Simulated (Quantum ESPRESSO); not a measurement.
## PrSb: parallel and opposed starts

Aim: find out which collinear order of PrSb costs least.

Program: Quantum ESPRESSO 7.5. Level of theory: PBE with U = 7.5 eV on Pr f (atomic projectors); plane waves with SSSP 1.3 efficiency PBE potentials, no spin-orbit coupling. Results are calculated unless marked as measured.

Most raw output is cut from this account.

## (1) The starting structure

The structure is tetragonal, space group P4/mmm (No. 123). The conventional cell has a = 3.860 Å, b = 3.860 Å, c = 3.187 Å, α = 90.00°, β = 90.00°, γ = 90.00°. Nearest to Pr lie 8 Sb at 3.16 Å and 2 Pr at 3.19 Å. Sb has 8 Pr at 3.16 Å and 2 Sb at 3.19 Å nearest. Farther neighbours are not listed.

The cell comes from the Crystallography Open Database.

## (2) Start 1: ferro +

The signs are those of the starting moments on the seeded atoms, the atoms that are given a moment.

pw.in reads:

```
&CONTROL
  calculation = 'scf'
  prefix = 'pwscf'
  outdir = './tmp'
  pseudo_dir = './pseudo'
  disk_io = 'nowf'
  tprnfor = .true.
  tstress = .true.
/
&SYSTEM
  ibrav = 0
  celldm(1) = 8
  nat = 2
  ntyp = 2
  ecutwfc = 50
  ecutrho = 400
  nbnd = 22
  occupations = 'smearing'
  smearing = 'fd'
  degauss = 0.00999582
  nspin = 2
  starting_magnetization(1) = 0.1538
  starting_magnetization(2) = 0
/
&ELECTRONS
  conv_thr = 4d-09
  electron_maxstep = 150
  mixing_beta = 0.3
/
ATOMIC_SPECIES
Pr    140.9077 Pr.paw.z_13.atompaw.wentzcovitch.v1.2.upf
Sb    121.7600 sb_pbe_v1.4.uspp.F.UPF
CELL_PARAMETERS alat
   0.9117928551319    0.0000000000000    0.0000000000000
   0.0000000000000    0.9117928551319    0.0000000000000
   0.0000000000000    0.0000000000000    0.7528196448978
ATOMIC_POSITIONS crystal
Pr      0.0000000000    0.0000000000    0.0000000000
Sb      0.5000000000    0.5000000000    0.5000000000
K_POINTS automatic
8 8 8 0 0 0
HUBBARD {atomic}
U Pr-4f 7.5000
```

Command:

```
OMP_NUM_THREADS=1 mpirun -n 4 pw.x -nk 4 -in pw.in > pw.out
```

Run time: 1.9 min. Hardware: 4 MPI ranks of Arm Neoverse V2, shared host; peak memory 0.95 GiB; 7.7 min of CPU time.

Spin moment in the atom's sphere by atom:

| atom | spin moment in the atom's sphere (μB) |
| --- | --- |
| Pr1 | 2.03 |
| Sb2 | -0.04 |

This step gave:

```
smearing term TS       : 0.06842 eV
pressure               : 22.69 GPa
magnetization          : 2.069 μB
absolute magnetization : 2.165 μB
final state            : ferromagnetic
```

## (3) Start 2: antiferro q=(0,1/2,0) +−

The cell is doubled to 4 atoms to hold this order. The wavevector q is in fractions of the reciprocal vectors of the crystal's primitive cell, as the cells of these inputs are built from it; moments change sign between cells as cos(2π q·R).

pw.in reads:

```
&CONTROL
  calculation = 'scf'
  prefix = 'pwscf'
  outdir = './tmp'
  pseudo_dir = './pseudo'
  disk_io = 'nowf'
  tprnfor = .true.
  tstress = .true.
/
&SYSTEM
  ibrav = 0
  celldm(1) = 8
  nat = 4
  ntyp = 3
  ecutwfc = 50
  ecutrho = 400
  nbnd = 37
  occupations = 'smearing'
  smearing = 'fd'
  degauss = 0.00999582
  nspin = 2
  starting_magnetization(1) = 0.1538
  starting_magnetization(2) = -0.1538
  starting_magnetization(3) = 0
/
&ELECTRONS
  conv_thr = 8d-09
  electron_maxstep = 150
  mixing_beta = 0.3
/
ATOMIC_SPECIES
Pr1   140.9077 Pr.paw.z_13.atompaw.wentzcovitch.v1.2.upf
Pr2   140.9077 Pr.paw.z_13.atompaw.wentzcovitch.v1.2.upf
Sb    121.7600 sb_pbe_v1.4.uspp.F.UPF
CELL_PARAMETERS alat
   0.9117928551319    0.0000000000000    0.0000000000000
   0.0000000000000    1.8235857102639    0.0000000000000
   0.0000000000000    0.0000000000000    0.7528196448978
ATOMIC_POSITIONS crystal
Pr1     0.0000000000    0.0000000000    0.0000000000
Pr2     0.0000000000    0.5000000000    0.0000000000
Sb      0.5000000000    0.2500000000    0.5000000000
Sb      0.5000000000    0.7500000000    0.5000000000
K_POINTS automatic
8 4 8 0 0 0
HUBBARD {atomic}
U Pr1-4f 7.5000
U Pr2-4f 7.5000
```

Run time: 14 min. Hardware: 4 MPI ranks; peak memory 1.6 GiB.

Residual by cycle:

cycle, log10 residual and a bar from the least value:
```
        1        1.7 ############################
        8        2.0 ##############################
       16        0.6 ##################
       23        1.1 ######################
       30        0.8 ###################
       38        0.5 #################
       45        0.1 #############
       53        0.4 ################
       60       -0.5 ########
       67       -1.2 ##
       75       -1.4 
       82       -0.9 ####
```

The run was cut off at its time limit.

After 82 cycles the residual stands at 0.12.

## (4) Run 3 (antiferro q=(0,1/2,1/2) +−)

This order needs a doubled cell of 4 atoms.

Edit pw.in of step 3 so:

```diff
@@ -37,3 +37,3 @@
    0.0000000000000    1.8235857102639    0.0000000000000
-   0.0000000000000    0.0000000000000    0.7528196448978
+   0.0000000000000    0.9117928551319    0.7528196448978
 ATOMIC_POSITIONS crystal
@@ -41,4 +41,4 @@
 Pr2     0.0000000000    0.5000000000    0.0000000000
-Sb      0.5000000000    0.2500000000    0.5000000000
-Sb      0.5000000000    0.7500000000    0.5000000000
+Sb      0.5000000000    0.0000000000    0.5000000000
+Sb      0.5000000000    0.5000000000    0.5000000000
 K_POINTS automatic
```

Run time: 15 min. Hardware: 4 MPI ranks; peak memory 1.6 GiB.

Residual by cycle:

cycle, log10 residual and a bar from the least value:
```
        1        1.7 #############################
        8        1.9 ##############################
       15        1.2 #########################
       22        1.2 #########################
       29        0.7 ######################
       36       -0.5 #############
       43       -0.8 ###########
       50       -1.6 ######
       57       -2.0 ###
       64       -1.0 ##########
       71       -0.7 ############
       78       -2.4
```

The run was cut off at its time limit.

After 78 cycles the residual stands at 0.0043.

## (5) Run 4 (antiferro q=(1/2,1/2,1/2) +−)

The cell is doubled to 4 atoms to hold this order.

Edit pw.in of step 4 so:

```diff
@@ -35,12 +35,12 @@
 CELL_PARAMETERS alat
-   0.9117928551319    0.0000000000000    0.0000000000000
-   0.0000000000000    1.8235857102639    0.0000000000000
-   0.0000000000000    0.9117928551319    0.7528196448978
+   1.8235857102639    0.0000000000000    0.0000000000000
+   0.9117928551319    0.9117928551319    0.0000000000000
+   0.9117928551319    0.0000000000000    0.7528196448978
 ATOMIC_POSITIONS crystal
 Pr1     0.0000000000    0.0000000000    0.0000000000
-Pr2     0.0000000000    0.5000000000    0.0000000000
-Sb      0.5000000000    0.0000000000    0.5000000000
-Sb      0.5000000000    0.5000000000    0.5000000000
+Pr2     0.5000000000    0.0000000000    0.0000000000
+Sb      0.7500000000    0.5000000000    0.5000000000
+Sb      0.2500000000    0.5000000000    0.5000000000
 K_POINTS automatic
-8 4 8 0 0 0
+4 8 8 0 0 0
 HUBBARD {atomic}
```

Wall time 18 min (4 MPI ranks); peak memory 1.6 GiB.

Residual by cycle:

cycle, log10 residual and a bar from the least value:
```
        1        1.7 ##############################
       12        1.0 ###########################
       24        1.1 ###########################
       35        0.9 ##########################
       46        0.1 #######################
       58        0.2 ########################
       69        0.3 ########################
       81       -1.0 ###################
       92       -2.4 #############
      103       -3.0 ##########
      115       -3.9 ######
      126       -5.4
```

The run was cut off at its time limit.

After 126 cycles the residual stands at 3.7e-6.

## (6) Run 5, typed as no spin polarisation

pw.in reads:

```
&CONTROL
  calculation = 'scf'
  prefix = 'pwscf'
  outdir = './tmp'
  pseudo_dir = './pseudo'
  disk_io = 'nowf'
  tprnfor = .true.
  tstress = .true.
/
&SYSTEM
  ibrav = 0
  celldm(1) = 8
  nat = 2
  ntyp = 2
  ecutwfc = 50
  ecutrho = 400
  nbnd = 21
  occupations = 'smearing'
  smearing = 'fd'
  degauss = 0.00999582
/
&ELECTRONS
  conv_thr = 4d-09
  electron_maxstep = 150
  mixing_beta = 0.3
/
ATOMIC_SPECIES
Pr    140.9077 Pr.paw.z_13.atompaw.wentzcovitch.v1.2.upf
Sb    121.7600 sb_pbe_v1.4.uspp.F.UPF
CELL_PARAMETERS alat
   0.9117928551319    0.0000000000000    0.0000000000000
   0.0000000000000    0.9117928551319    0.0000000000000
   0.0000000000000    0.0000000000000    0.7528196448978
ATOMIC_POSITIONS crystal
Pr      0.0000000000    0.0000000000    0.0000000000
Sb      0.5000000000    0.5000000000    0.5000000000
K_POINTS automatic
8 8 8 0 0 0
HUBBARD {atomic}
U Pr-4f 7.5000
```

Wall time 62 s (4 MPI ranks); peak memory 0.82 GiB.

Read from the output:

* smearing term TS: 0.5178 eV
* pressure: 13.76 GPa
* final state: non-magnetic (no spin polarisation)

## (7) What a mistake does

As a test, an input with a fault in it is run.

pw.in reads:

```
&CONTROL
  calculation = 'scf'
  prefix = 'pwscf'
  outdir = './tmp'
  pseudo_dir = './pseudo'
  disk_io = 'nowf'
  tprnfor = .true.
  tstress = .true.
/
&SYSTEM
  ibrav = 0
  nat = 3
  ntyp = 2
  ecutwfc = 50
  ecutrho = 400
  nbnd = 22
  occupations = 'smearing'
  smearing = 'fd'
  degauss = 0.00999582
  nspin = 2
  starting_magnetization(1) = 0.1538
  starting_magnetization(2) = 0
/
&ELECTRONS
  conv_thr = 4d-09
  electron_maxstep = 50
  mixing_beta = 0.3
/
ATOMIC_SPECIES
Pr    140.9077 Pr.paw.z_13.atompaw.wentzcovitch.v1.2.upf
Sb    121.7600 sb_pbe_v1.4.uspp.F.UPF
CELL_PARAMETERS angstrom
   3.8600000000    0.0000000000    0.0000000000
   0.0000000000    3.8600000000    0.0000000000
   0.0000000000    0.0000000000    3.1870000000
ATOMIC_POSITIONS crystal
Pr      0.0000000000    0.0000000000    0.0000000000
Sb      0.5000000000    0.5000000000    0.5000000000
K_POINTS automatic
8 8 8 0 0 0
HUBBARD {atomic}
U Pr-4f 7.5000
```

Elapsed: 0.5 s, on 4 MPI ranks; peak memory 0.05 GiB.

The program refused the input before any cycle.

The program's message: “read_cards (3): wrong number of columns in ATOMIC_POSITIONS”

The fault put into the input: a wrong number of atoms.

## (8) Energies of the orders

An order is kept where moments of 0.15 μB or more survive with the typed signs; meshes match where a doubled cell samples the same k points as the first cell.

Orders:

| start | final state | typed order kept | energy over the lowest (meV a seeded atom) | largest site moment (μB) | net moment (μB a cell of the first run) | mesh matched | CPU time (s) |
| --- | --- | --- | --- | --- | --- | --- | --- |
| ferro + | ferromagnetic | yes | 0 | 2.031 | 2.069 | yes | 462.4 |
| no spin polarisation | non-magnetic | - | 5489 | 0 | 0 | yes | 246.1 |

## (9) Occupations of the corrected shells in the lowest state

Occupations of the Hubbard shells:

| block | type | shell | spin | electrons | occupation numbers |
| --- | --- | --- | --- | --- | --- |
| 1 | Pr | 4f | up | 2.029 | 0.006 0.006 0.007 0.007 0.007 0.995 0.999 |
| 1 | Pr | 4f | down | 0.0515 | 0.005 0.006 0.006 0.006 0.006 0.007 0.017 |

## (10) Summary of results

```
state of the parallel start              : ferromagnetic (from ferro +)
largest site moment                      : 2.03 μB
state without moments (under the same U) : 5489 meV a seeded atom higher
```

**Reading.** Under a U the spinless run pays the Hubbard penalty of a partly filled shell, so its energy overstates what forming the moments gains. No opposed start converged, so the orders are not ranked. Open 4f shells have many stationary orbital fillings, so the state need not be the lowest, and spin-only moments miss the orbital part. Energies are free energies at an electronic temperature of 1580 K, which lowers moments and differences where the moments are itinerant.

[Logs and program files are shortened in this print: banners, set-up blocks, solver, clock and traceback lines can be left out without a mark of their own.]

[Logs are printed without paths, hosts, clocks, repeated set-up lines and the standing remarks that a program may print on its own settings, such as how far it seeks lower states.]

[Hosts, paths, dates, database ids (printed as entryN), source tags and the programs' standing remarks are cut or masked in the printed files.]

[Where a cell is said to come from a database of computed structures, the database is the Materials Project.]
